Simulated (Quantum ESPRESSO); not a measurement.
# Germanium (Fd-3m): zone-centre phonons, part 2 of 2

Which modes does Germanium (Fd-3m) have at the zone centre?

Quantum ESPRESSO 7.5; DFT LDA, scalar-relativistic, plane waves, PseudoDojo norm-conserving pseudopotentials.

So far. Step 2 (A probe with smearing): No gap opens on this mesh, so smearing is kept; the start stands at -1.2 GPa. Step 4 (Ground state): The cell stands at -0.002 GPa, close enough for phonons. The relaxed cell has a = 5.620 Å (conventional setting).

### Step 5. Zone-centre response

At q = 0 one unit cell holds all displacements; symmetry groups them into irreducible representations that are solved one by one. With smeared occupations no response to a homogeneous field can be asked.

Input file ph.in:

```
phonons
&inputph
   prefix = 'x'
   outdir = './tmp'
   fildyn = 'g.dyn'
   tr2_ph = 1.0d-18
   alpha_mix(1) = 0.4
   nmix_ph = 8
/
0.000000000000 0.000000000000 0.000000000000
```

The run is started by

```sh
$ OMP_NUM_THREADS=1 mpirun -n 4 ph.x -nk 4 -in ph.in > ph.out
```

The log of the run:

```text
[banners, grids, parts of the stress and lines that vanish by symmetry left out]
[banner, memory and clock lines left out]
Program PHONON v.7.5

     ./tmp/x.save/

     IMPORTANT: XC functional enforced from input :
     Exchange-correlation= PW
                           (   1   4   0   0   0   0   0)
     Any further DFT definition will be discarded
     Please, verify this is what you really want

     G-vector sticks info

     Reading collected, re-writing distributed wavefunctions in ./tmp/

     Number and degeneracy of irreps per q-point
       N         xq(1)         xq(2)         xq(3)   N irreps
       1   0.000000000   0.000000000   0.000000000       2
        3   3

     Calculation of q =    0.0000000   0.0000000   0.0000000

     phonons

     bravais-lattice index     =            2
     lattice parameter (alat)  =      10.6205  a.u.
     unit-cell volume          =     299.4823 (a.u.)^3
     number of atoms/cell      =            2
     number of atomic types    =            1
     kinetic-energy cut-off    =      86.0000  Ry
     charge density cut-off    =     344.0000  Ry
     convergence threshold     =      1.0E-18
     beta                      =       0.4000
     number of iterations used =            8
     Exchange-correlation= PW
                           (   1   4   0   0   0   0   0)

     celldm(1)=   10.62047  celldm(2)=    0.00000  celldm(3)=    0.00000
     celldm(4)=    0.00000  celldm(5)=    0.00000  celldm(6)=    0.00000

     crystal axes: (cart. coord. in units of alat)
               a(1) = ( -0.5000  0.0000  0.5000 )
               a(2) = (  0.0000  0.5000  0.5000 )
               a(3) = ( -0.5000  0.5000  0.0000 )

     reciprocal axes: (cart. coord. in units 2 pi/alat)
               b(1) = ( -1.0000 -1.0000  1.0000 )
               b(2) = (  1.0000  1.0000  1.0000 )
               b(3) = ( -1.0000  1.0000 -1.0000 )

     Atoms inside the unit cell:

     Cartesian axes

     site n.  atom      mass           positions (alat units)
        1  Ge     72.6300   tau(    1) = (   -0.50000    0.50000    0.50000  )
        2  Ge     72.6300   tau(    2) = (   -0.25000    0.25000    0.25000  )

     Computing dynamical matrix for
                    q = (   0.0000000   0.0000000   0.0000000 )

     49 Sym.Ops. (with q -> -q+G )

     G cutoff =  982.8475  (  32311 G-vectors)     FFT grid: ( 48, 48, 48)

     number of k points=    72  Marzari-Vanderbilt smearing, width (Ry)=  0.0200
                       cart. coord. in units 2pi/alat
        k(    1) = (   0.0000000   0.0000000   0.0000000), wk =   0.0011574
        k(    2) = (  -0.0833333   0.0833333  -0.0833333), wk =   0.0092593
        k(    3) = (  -0.1666667   0.1666667  -0.1666667), wk =   0.0092593
        [... further k-points left out ...]

     PseudoPot. # 1 for Ge read from file:
     ./pseudo/Ge.upf
     Pseudo is Norm-conserving + core correction, Zval = 14.0
     Using radial grid of 1524 points,  6 beta functions with:
                l(1) =   0
                l(2) =   0
                l(3) =   1
                l(4) =   1
                l(5) =   2
                l(6) =   2

     Mode symmetry, O_h (m-3m)  point group:

     Atomic displacements:
     There are    2 irreducible representations

     Representation     1      3 modes -  To be done

     Representation     2      3 modes -  To be done

     Alpha used in Ewald sum =   2.8000

     Representation #   1 modes #   1   2   3

     Self-consistent Calculation
      iter #   1   av.it.:  10.9
      thresh= 1.000E-02 alpha_mix =  0.400 |ddv_scf|^2 =  3.402E-06
      iter #   2   av.it.:  16.3
      thresh= 1.845E-04 alpha_mix =  0.400 |ddv_scf|^2 =  6.742E-08
      iter #   3   av.it.:  16.5
      thresh= 2.597E-05 alpha_mix =  0.400 |ddv_scf|^2 =  1.780E-09
      iter #   4   av.it.:  15.6
      thresh= 4.219E-06 alpha_mix =  0.400 |ddv_scf|^2 =  2.452E-11
      iter #   5   av.it.:  15.6
      thresh= 4.952E-07 alpha_mix =  0.400 |ddv_scf|^2 =  2.147E-12
      iter #   6   av.it.:  16.2
      thresh= 1.465E-07 alpha_mix =  0.400 |ddv_scf|^2 =  3.395E-14
      iter #   7   av.it.:  16.8
      thresh= 1.842E-08 alpha_mix =  0.400 |ddv_scf|^2 =  6.274E-16
      iter #   8   av.it.:  16.1
      thresh= 2.505E-09 alpha_mix =  0.400 |ddv_scf|^2 =  5.728E-17
      iter #   9   av.it.:  16.3
      thresh= 7.568E-10 alpha_mix =  0.400 |ddv_scf|^2 =  6.363E-19

     End of self-consistent calculation

     Convergence has been achieved

     Representation #   2 modes #   4   5   6

     Self-consistent Calculation
      iter #   1   av.it.:  10.8
      thresh= 1.000E-02 alpha_mix =  0.400 |ddv_scf|^2 =  2.531E-06
      iter #   2   av.it.:  16.2
      thresh= 1.591E-04 alpha_mix =  0.400 |ddv_scf|^2 =  5.007E-08
      iter #   3   av.it.:  16.4
      thresh= 2.238E-05 alpha_mix =  0.400 |ddv_scf|^2 =  2.264E-09
      iter #   4   av.it.:  16.0
      thresh= 4.758E-06 alpha_mix =  0.400 |ddv_scf|^2 =  6.408E-12
      iter #   5   av.it.:  15.7
      thresh= 2.531E-07 alpha_mix =  0.400 |ddv_scf|^2 =  1.251E-12
      iter #   6   av.it.:  16.8
      thresh= 1.119E-07 alpha_mix =  0.400 |ddv_scf|^2 =  1.222E-14
      iter #   7   av.it.:  17.0
      thresh= 1.105E-08 alpha_mix =  0.400 |ddv_scf|^2 =  2.598E-16
      iter #   8   av.it.:  16.7
      thresh= 1.612E-09 alpha_mix =  0.400 |ddv_scf|^2 =  2.367E-17
      iter #   9   av.it.:  16.5
      thresh= 4.865E-10 alpha_mix =  0.400 |ddv_scf|^2 =  5.145E-19

     End of self-consistent calculation

     Convergence has been achieved

     Number of q in the star =    1
     List of q in the star:
          1   0.000000000   0.000000000   0.000000000

     Diagonalizing the dynamical matrix

     q = (    0.000000000   0.000000000   0.000000000 )

 **************************************************************************
     freq (    1) =       0.092200 [THz] =       3.075448 [cm-1]
     freq (    2) =       0.092200 [THz] =       3.075448 [cm-1]
     freq (    3) =       0.092200 [THz] =       3.075448 [cm-1]
     freq (    4) =       8.575155 [THz] =     286.036385 [cm-1]
     freq (    5) =       8.575155 [THz] =     286.036385 [cm-1]
     freq (    6) =       8.575155 [THz] =     286.036385 [cm-1]
 **************************************************************************

     Mode symmetry, O_h (m-3m)  point group:

     freq (   1-   3) =          3.1  [cm-1]   --> T_1u G_15  G_4- I
     freq (   4-   6) =        286.0  [cm-1]   --> T_2g G_25' G_5+ R
```

The job ended after 7.6 min (4 MPI ranks of Arm Neoverse V2, shared host; 30 min of CPU time).

Read from the output:

```yaml
largest_acoustic_frequency_at_the_zone_centre_before_the_sum_rule: 3.08 cm⁻¹
highest_optical_zone_centre_mode_no_lo_to_term: 286.0 cm⁻¹
lowest_optical_zone_centre_mode: 286.0 cm⁻¹
```

The acoustic modes at Γ come out as far as 3.1 cm⁻¹ from zero, where they should vanish, a small numerical error.

### Step 6. Zone-centre analysis

A rigid shift of the crystal must cost nothing, but grids and finite bases break this; the acoustic sum rule is imposed before the matrix is diagonalised again.

Input file dynmat.in:

```
&input
   fildyn = 'g.dyn'
   asr = 'simple'
   fileig = 'dynmat.eig'
/
```

The run is started by

```sh
$ dynmat.x -in dynmat.in > dynmat.out
```

The log of the run:

```text
[banner, memory and clock lines left out]
Program DYNMAT v.7.5

     Reading Dynamical Matrix from file g.dyn
     ...Force constants read
     ...epsilon and Z* not read (not found on file)
     A direction for q was not specified:TO-LO splitting will be absent

     Polarizability (A^3 units)
     multiply by 1.000000 for Clausius-Mossotti correction
         0.000000    0.000000    0.000000
         0.000000    0.000000    0.000000
         0.000000    0.000000    0.000000

     IR activities are in (D/A)^2/amu units

# mode   [cm-1]    [THz]      IR
    1      0.00    0.0000    0.0000
    2      0.00    0.0000    0.0000
    3      0.00    0.0000    0.0000
    4    286.02    8.5747    0.0000
    5    286.02    8.5747    0.0000
    6    286.02    8.5747    0.0000
```

Elapsed: 0.47 s, on 1 thread.

Unit eigenvectors of the mass-weighted matrix after the sum rule; no LO-TO term. Modes at Γ:

```
mode  frequency (cm⁻¹)  symmetry
   1               0.0  acoustic
   2               0.0  acoustic
   3               0.0  acoustic
   4             286.0       T2g
   5             286.0       T2g
   6             286.0       T2g
```

Displacements in mode 5 (286.0 cm⁻¹), the largest set to 1:
```
Ge1  0.00  0.00  1.00
Ge2  0.00  0.00 -1.00
```

The rule moves no optical mode by more than 0.1 cm⁻¹.

### Step 7. What came out

```json
{
  "space group after relaxation": "Fd-3m",
  "volume per atom": "22.2 Å³",
  "highest optical zone-centre mode (no LO-TO term)": "286.0 cm⁻¹",
  "imaginary optical modes at the zone centre (no q mesh in this session)": "none"
}
```

**Reading.** At the LDA level the optical modes of Germanium (Fd-3m) at the zone centre lie at 286 cm⁻¹. These are harmonic frequencies at zero temperature: anharmonic shifts and linewidths and thermal expansion are left out. In a metal the frequencies hang on the k mesh and the smearing, most of all near Kohn anomalies. This level closes the gap of a semiconductor at Γ; on a mesh that holds Γ the partly filled states there soften the zone-centre modes by up to a few per cent.

[Host names and launcher messages were left out of these logs when they were recorded.]

[Logs are printed without paths, hosts, clocks, repeated set-up lines and the standing remarks that a program may print on its own settings, such as how far it seeks lower states.]

[Hosts, paths, dates, database ids (printed as entryN), source tags and the programs' standing remarks are cut or masked in the printed files.]
